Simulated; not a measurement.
# Charge state −2 of Si_C (site 2) in SiC (P6_3mc), part 2 of 2

One charge state (−2) of a antisite in SiC (P6_3mc), run in a cell of 108 host atoms with 1 C taken out and 1 Si put in.

Plane-wave PAW DFT, r2SCAN; relaxation and single points of a defect supercell at fixed charge in a uniform background.

So far: The starting structure; Relaxing the atoms, r2SCAN.

## 2. Relaxing the atoms, r2SCAN (continued)

Level of this step: plane-wave PAW DFT, r2SCAN; relaxation of all atoms of a defect supercell at fixed charge in a uniform background; PAW set soft_1.

Relaxation path:

```
step  energy less that of the first step (eV)  largest force component (eV/Å)
   1                                   0.0000                         11.2605
   2                                  -6.2715                          2.3258
   3                                  -7.7241                          0.2843
   4                                  -7.7273                          0.1527
   5                                  -7.7367                          0.0225
   6                                  -7.7368                          0.0073
```

The atoms that moved most (Å, from the sites as typed, ahead of the random displacement, the mean shift of all atoms taken out):

```
 atom      dx      dy      dz  length
 Si62  -0.223   0.128  -0.109   0.279
Si101  -0.011   0.005   0.268   0.268
 Si98   0.173   0.127  -0.105   0.239
 Si50  -0.023  -0.213  -0.106   0.239
  C71  -0.043   0.021   0.080   0.093
  C70  -0.039   0.025  -0.078   0.090
  C59  -0.007  -0.042   0.078   0.089
 C107   0.031   0.023   0.078   0.087
```

The largest force component ends at 0.0073 eV/Å, within the tolerance of 0.02 eV/Å. The energy fell by 7.74 eV, counted from the randomly displaced start.

Neighbours of Si104 at the end:

```
 atom  distance (Å)
 Si62         2.133
 Si98         2.138
 Si50         2.140
Si101         2.155
  C80         3.125
  C68         3.125
   C8         3.126
  C56         3.126
  C32         3.129
  C92         3.129
  C70         3.154
  C71         3.156
  C58         3.176
 C106         3.176
 C107         3.179
  C59         3.181
```

## 3. Single point on the relaxed structure

The relaxed structure is kept and the sampling changed to a 2×2×2 shifted mesh. This run also reports how far each state near the gap is spread, and the spin density at the nuclei.

The sampling is now a 2×2×2 shifted mesh.

File qm2_M2.point/input.yaml:

```yaml
crystal:
  checkpoint: "../qm2_M2.relax.run"
  host: checkpoint
total_charge: -2
basis:
  ecutwfc: 500
  xc_grid: 2
hamiltonian:
  xc: r2scan
  pseudopotentials: { kind: paw, paw: { folder: soft_1 } }
kpoints:
  mp_grid: { grid: [2, 2, 2], shift: [0.5, 0.5, 0.5] }
magnetization:
  spin_polarized: true
  initial_magnetization: 2
  spin_locking: { lock_magnetization: hard }
scf:
  occupations: { method: fermi_dirac, width: 0.01 }
  max_iter: 100
output:
  forces: true
  eigenvalues: true
  charged_corrections:
    epsilon: [7.09, 7.09, 7.35]
    static_epsilon: [10.43, 10.43, 10.95]
    defect_position: [0.666667, 0.666667, 0.374367]
  eigenstates: { localisation: true }
  populations: true
  efg: {}
checkpoint:
  read: "../qm2_M2.relax.run"
  write: "../qm2_M2.point.run"
  compress: false
  write_wavefunctions: false
  write_every: 100000
```

On the command line:

```bash
$ dft run input.yaml --threads 8 --pin off --max-ram 15073MiB --backend cpu --events-out ev --progress --plain --runs-dir out
```

Numbers of over 12 decimals in the logs are rounded to 6 here.

Log:

```text
[...]
crystal.checkpoint: the structure is that of <dir>, a `relax` run, at its step 6: its result, under r2scan at a charge of -2 e; 108 atoms read, 0 with a starting moment; crystal.structure_sha256 for this input is
[...]
Crystal: 108 atoms, lattice volume = 1116.095 Å³
Basis set: ecut = 500 eV, 28399 PW (Γ), exchange–correlation on 144×144×240 points (8 copies of the dense FFT grid, shifted against one another)
Bands: 326, of which v1, the nominal top of the filled ones, is band 217 counted from 1 (216 counted from 0)
Symmetry: 1 space group operations
[...]
k-points: 4 of 8 (time reversal used)
[...]
Stability of the state it starts from, as read at its close in the collinear treatment: not read, because the mixer in use, unlike msr1, does not test its closes by its own steps (another_mixer); its run was given moments
Starting moments: Σ|m| = 2 μB on 108 of 108 sites; this step starts from the density that it was given
[...]
SCF iter  11: F=-48490.390987 eV  HF=-48490.390987 eV  |F-HF|=1.62e-9  |Δ(HF+E_count)|=   1.53e-9  Δρ=5.62e-7 (↑5.62e-7 ↓5.19e-7)  dr2=1.11e-8  dr2_τ=3.75e-11  dr2_m=1.93e-10  M=2.000 μB ∫|m|=2.050 μB  ethr=1.21e-11  ⟨swp⟩=3.0  Hψ=5688  notcnv=0
SCF 1 converged in 11 iterations: F = -48490.390987 eV  dr2 = 1.11e-8
[...]
this state was not tested for a lower state beside it, because the mixer in use, unlike msr1, does not test its closes by its own steps (another_mixer; see scf.mixing.algorithm and scf.lower_state_search)
SCF converged after 11 iterations
Magnetization: 2.0000 μB (218.0000 up, 216.0000 down)
Absolute magnetization: 2.0558 μB (∫|ρ↑−ρ↓|, with the PAW one-centre terms)
[...]
Per-site moments (μB) at R_I (Å): [(0.00332196, 0.775569), (0.00356506, 0.765319), (0.00577761, 0.776402), [... 105 left out ...]
Free energy (F): -48490.390987 eV
[...]
Internal energy: -48490.390987 eV  (E = F + TS)
E sigma→0 (E₀):  -48490.390987 eV
Entropy (-TS):   -0.000000 eV (-0.000 meV/atom)
Fermi energy:    12.146155 (↑ 12.319618, ↓ 11.081759) eV
[...]
--- Forces (eV/Å), atoms counted from 1 ---
  atom   1  Si     0.03652088    -0.01752606     0.02225322
  atom   2  Si    -0.11499941     0.06497810     0.08673815
  [... 5 atoms left out ...]
  atom   8  C      0.17706891    -0.04330746    -0.07214429
  [... 23 atoms left out ...]
  atom  32  C      0.13274798    -0.10922433    -0.07012604
  [... 17 atoms left out ...]
  atom  50  Si    -0.01247044     0.07444173     0.04060795
  [... 5 atoms left out ...]
  atom  56  C      0.11475247    -0.15728331    -0.06763096
  [... 5 atoms left out ...]
  atom  62  Si    -0.00904585     0.02055494     0.07229886
  [... 17 atoms left out ...]
  atom  80  C      0.08825472    -0.10573685    -0.08346532
  [... 11 atoms left out ...]
  atom  92  C      0.15279061    -0.07088351    -0.08287855
  [... 5 atoms left out ...]
  atom  98  Si    -0.04839784     0.00758370     0.02973609
  [... 2 atoms left out ...]
  atom 101  Si     0.11025593    -0.09215719     0.14280868
  [... 2 atoms left out ...]
  atom 104  Si     0.10962248    -0.08676184    -0.09876629
  [... 4 atoms left out ...]
  max |Σ_I F_I| component: 6.23e-2 eV/Å
--- PAW observables at the nuclei: V_zz in 10²¹ V/m², potentials from the cell's mean, atoms counted from 1 ---
  [... 14 lines on atoms farther from the defect left out ...]
  atom   8  C  V_zz =    -0.921260   η = 0.4144   by run symmetry: allowed
            electrostatic potential = -418.758367 V   contact ρ = 865.540690 e/Å³   contact ρ_s (e/Å³): all electrons +0.039931, valence +0.040273
  [... 46 lines on atoms farther from the defect left out ...]
  atom  32  C  V_zz =    -0.893931   η = 0.4088   by run symmetry: allowed
[...]
atom  50  Si V_zz =    -2.553050   η = 0.0376   by run symmetry: allowed
[...]
atom  56  C  V_zz =    -0.922838   η = 0.4177   by run symmetry: allowed
[...]
atom  62  Si V_zz =    -2.662654   η = 0.0625   by run symmetry: allowed
[...]
atom  80  C  V_zz =    -0.890806   η = 0.4394   by run symmetry: allowed
[...]
atom  92  C  V_zz =    -0.895301   η = 0.4005   by run symmetry: allowed
[...]
atom  98  Si V_zz =    -2.575876   η = 0.0493   by run symmetry: allowed
[...]
atom 101  Si V_zz =    -2.167209   η = 0.1191   by run symmetry: allowed
[...]
atom 104  Si V_zz =    +0.957302   η = 0.0383   by run symmetry: allowed
[...]
F Makov-Payne    = n/a  (the rows are of the electrons' constant alone; dft place-levels tells what screens the charge)
[...]
--- Band table (eV; the first three rows and the last of 8) ---
[...]
[... further k-points left out ...]
--- Löwdin populations: 108 sites ---
  site symbol       q [e]    m [muB]
     0     Si      2.9479     0.0148
     1     Si      2.9448     0.0169
  [... 5 atoms left out ...]
     7      C      4.9902     0.0060
  [... 23 atoms left out ...]
    31      C      4.9897     0.0075
  [... 17 atoms left out ...]
    49     Si      3.1798     0.0168
  [... 5 atoms left out ...]
    55      C      4.9903     0.0060
  [... 5 atoms left out ...]
    61     Si      3.1858     0.0191
  [... 17 atoms left out ...]
    79      C      4.9894     0.0076
  [... 11 atoms left out ...]
    91      C      4.9896     0.0076
  [... 5 atoms left out ...]
    97     Si      3.1799     0.0166
  [... 2 atoms left out ...]
   100     Si      3.1975     0.0204
  [... 2 atoms left out ...]
   103     Si      4.2232     0.0183
  [... 4 atoms left out ...]
  spilling = 0.010935 (of n_electrons = 434.000000)
```

Elapsed: 4.4 min, on 8 threads of Arm Neoverse V1, shared host; peak memory 11 GiB.

The column dr2 measures how far the density is from self-consistency, as an energy; F and HF (Harris–Foulkes) agree once it is small.

Under r2SCAN at a 2×2×2 shifted mesh the largest force component on this structure is 0.18 eV/Å, so it isn't at rest in these settings.

From eigenstates.tsv, first k-point; energies on the run's zero. The participation number counts the atoms that a state is spread over, of 108; bands count from 0.

```
spin  band  energy (eV)  occupation  participation  largest share on  share
down   210        8.886        1.00           72.1               C91   0.03
down   211        8.974        1.00           75.9               C43   0.02
down   212        9.044        1.00           76.3             Si104   0.03
down   213        9.296        1.00           18.7             Si104   0.18
down   214        9.536        1.00           19.2             Si104   0.17
down   215        9.758        1.00           12.4             Si104   0.21
down   216       12.260        0.00           99.9              Si64   0.02
down   217       12.288        0.00          100.8              Si87   0.02
down   218       12.552        0.00           95.4             Si101   0.02
down   219       12.594        0.00           97.3              Si64   0.02
down   220       12.868        0.00          103.7             Si104   0.02
  up   212        9.028        1.00           76.2             Si104   0.03
  up   213        9.276        1.00           19.0             Si104   0.17
  up   214        9.507        1.00           20.0             Si104   0.16
  up   215        9.735        1.00           12.6             Si104   0.21
  up   216       12.154        1.00           97.6              Si64   0.02
  up   217       12.187        1.00          100.6              Si87   0.02
  up   218       12.452        0.00           92.8             Si101   0.02
  up   219       12.496        0.00           96.9              Si64   0.02
  up   220       12.784        0.00          103.6             Si104   0.02
  up   221       13.260        0.00           98.8              Si99   0.02
  up   222       13.346        0.00           89.7              Si62   0.03
```

Under r2SCAN at the first k-point of a 2×2×2 shifted mesh, the highest filled state is spin up, spread over 101 of 108 atoms, and the lowest empty one, 0.07 eV above it, is spin down, spread over 100 of 108 atoms.

Löwdin populations of the atoms near the centre, and their excess over far atoms of the same element, which can also hold differences between inequivalent host sites (the log counts sites from 0):

```
 atom  distance from the centre (Å)  electrons  excess
Si104                          0.04      4.223   1.264
 Si98                          2.12      3.180   0.220
 Si50                          2.12      3.180   0.220
 Si62                          2.16      3.186   0.226
Si101                          2.17      3.197   0.238
  C92                          3.10      4.990  -0.002
  C32                          3.10      4.990  -0.002
  C56                          3.13      4.990  -0.001
```

The atoms' spheres hold 0.40 of the 2 μB, none over 0.01 μB.

Isotropic hyperfine couplings from the contact spin densities (Fermi contact term with core polarisation, no dipolar part), the largest:

```
atom  isotope  distance from the centre (Å)  contact spin density (e/Å³)  A (MHz)
 C59      13C                          3.18                        0.206     17.1
C107      13C                          3.18                        0.205     17.1
 C58      13C                          3.16                        0.198     16.5
C106      13C                          3.16                        0.198     16.5
 C22      13C                          4.35                        0.197     16.4
 C82      13C                          4.35                        0.195     16.3
 C94      13C                          4.34                        0.192     16.0
 C70      13C                          3.17                        0.172     14.4
 C95      13C                          4.35                        0.172     14.3
  C9      13C                          6.90                        0.171     14.2
```

From the caveats of place-levels on the r2SCAN run of this state at a 2×2×2 shifted mesh, each cut to its opening words:

- charge −2 (2 μB): it parts from the run at its places by a charge that spreads by about 3.7 Å along one vector (1.4 Å or more is wide), by its potential at epsilon [7.09, 7.09, [...]
- charge −2 (2 μB): its alignment with the host at atomic sites is doubtful: the mean over the far sites moves by -0.1390 eV from their farther parts to their nearer, more than [...]
- charge −2 (2 μB): its sublattices stand up to 0.0201 Å off the host's, which by the two runs' forces adds about +0.03 eV to its energy against the host's, and moves the band [...]
- charge −2 (2 μB): its moments are held at its close (magnetization.spin_locking), by a field of 0.042 eV a Bohr magneton, and its energy and levels are of the state that this [...]
- charge −2 (2 μB): flagged: stability check not made

## 4. Results

```yaml
charge: −2
total_moment: 2.00 μB, locked in the input
energy_over_the_lowest_state_of_this_charge_uncorrected: 0.02 eV
energy_gained_in_the_first_finished_relaxation_of_this_state_as_set_up: 7.74 eV, from the randomly displaced start
largest_displacement_from_the_ideal_sites: 0.28 Å
neighbours_of_si104: Si 2.13, Si 2.14, Si 2.14, Si 2.16, C 3.12, C 3.13, C 3.13, C 3.13, C 3.13, C 3.13, C 3.15, C 3.16, C 3.18, C 3.18 Å
move_of_si104_off_its_site: 0.03 Å
highest_filled_state_at_the_first_k_point: spin up, spread over 101 of 108 atoms
lowest_empty_state_at_the_first_k_point: 0.07 eV above it, spin down, spread over 100 of 108 atoms
```

**Reading.** At charge −2 the cell relaxes by 7.74 eV from its start (a figure that depends in part on that start) in its first finished relaxation; after the last one (r2SCAN) atoms stand up to 0.28 Å from the ideal sites; at the first k-point the highest filled state is spread over 101 of 108 atoms and the lowest empty one lies 0.07 eV above it. place-levels (r2SCAN) holds charge −2 at 0 μB (lowest) and 2 μB (0.02 eV over the lowest), and puts (−1/−2) at 2.45 eV (with band filling) above the valence top, with a gap of 2.37 eV. Another run of this charge, with another spin or start, lies 0.02 eV lower under r2SCAN at a 2×2×2 shifted mesh, a margin that sampling or further relaxation can turn. The energy fell by 7.737 eV from the randomly displaced start; against the sites as typed, Si62 ends farthest off, by 0.28 Å, once the mean shift is taken out. Under r2SCAN the spin or a carrier reads as spread out; as far as it is, those hyperfine couplings shrink as the cell grows and aren't those of a centre alone. What this leaves open: r2SCAN makes the gap too small and tends to spread out bound carriers; force components of up to 0.18 eV/Å remain in a run at the final settings.

[Logs are printed without paths, hosts, clocks, repeated set-up lines and the standing remarks that a program may print on its own settings, such as how far it seeks lower states.]

[Hosts, paths, dates, database ids (printed as entryN), source tags and the programs' standing remarks are cut or masked in the printed files.]

[A defect's name tells the site on which it was built; relaxed atoms can leave that site.]

[For some hosts the program warned that the k-mesh of the response run may be too coarse for force constants and the static dielectric constant; such warnings are not shown here.]
